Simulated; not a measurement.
Rows from a G0W0 calculation on BiSI (Pnma) (G0W0 on LDA, plane waves, PAW; 2×4×2 mesh, 689 empty bands, screening to 90 eV, hard PAW files), in eV. Spin-orbit coupling is left out.

The database entry behind the starting cell differs from later determinations by our own check (about 0.6 % short), so it need not match the best structure at ambient conditions.

| row | k | band | start | Σx | Σc at the solution | Vxc |
| --- | --- | --- | --- | --- | --- | --- |
| A | (0.000, 0.000, -0.500) | c3 | 10.188 | -9.905 | -3.530 | -13.963 |
| B | (0.000, 0.000, -0.500) | c1 | 9.565 | -9.834 | -3.313 | -13.623 |
| C | (-0.500, 0.000, -0.500) | c1 | 9.500 | -9.948 | -3.383 | -13.855 |
| D | (0.000, 0.000, -0.500) | v1 | 7.791 | -17.516 | 1.758 | -15.534 |
| E | (-0.500, 0.000, -0.500) | v1 | 7.638 | -17.419 | 1.728 | -15.464 |
| F | (-0.500, 0.000, -0.500) | c3 | 10.251 | -9.624 | -3.533 | -13.643 |

**Question.** Give the quasiparticle energies and the shift of each level.

The quasiparticle equation reads E = start + Σx + Σc(E) − Vxc.

| row | E (eV) | shift (eV) |
| --- | --- | --- |
| A | 10.715 | +0.527 |
| B | 10.041 | +0.475 |
| C | 10.024 | +0.524 |
| D | 7.568 | −0.224 |
| E | 7.411 | −0.227 |
| F | 10.737 | +0.486 |

Limits: not at the basis limit; no spin-orbit coupling; coarse k mesh.

The run (G0W0, LDA, BiSI, 12 atoms, k-mesh 2×4×2, cutoff 520 eV, 689 empty bands, screening cutoff 90 eV, contour deformation) took 37 s on 1 × NVIDIA GB200 (shared by up to 2 runs) with 16 threads of Arm Neoverse V2, shared host.

[Runs of the session that timed out or met a known fault of the program may be left out.]

[Cells called generated may have been cut or substituted from an entry of the Crystallography Open Database or the Materials Project.]

[Hosts, paths, dates, database ids (printed as entryN), source tags and the programs' standing remarks are cut or masked in the printed files.]
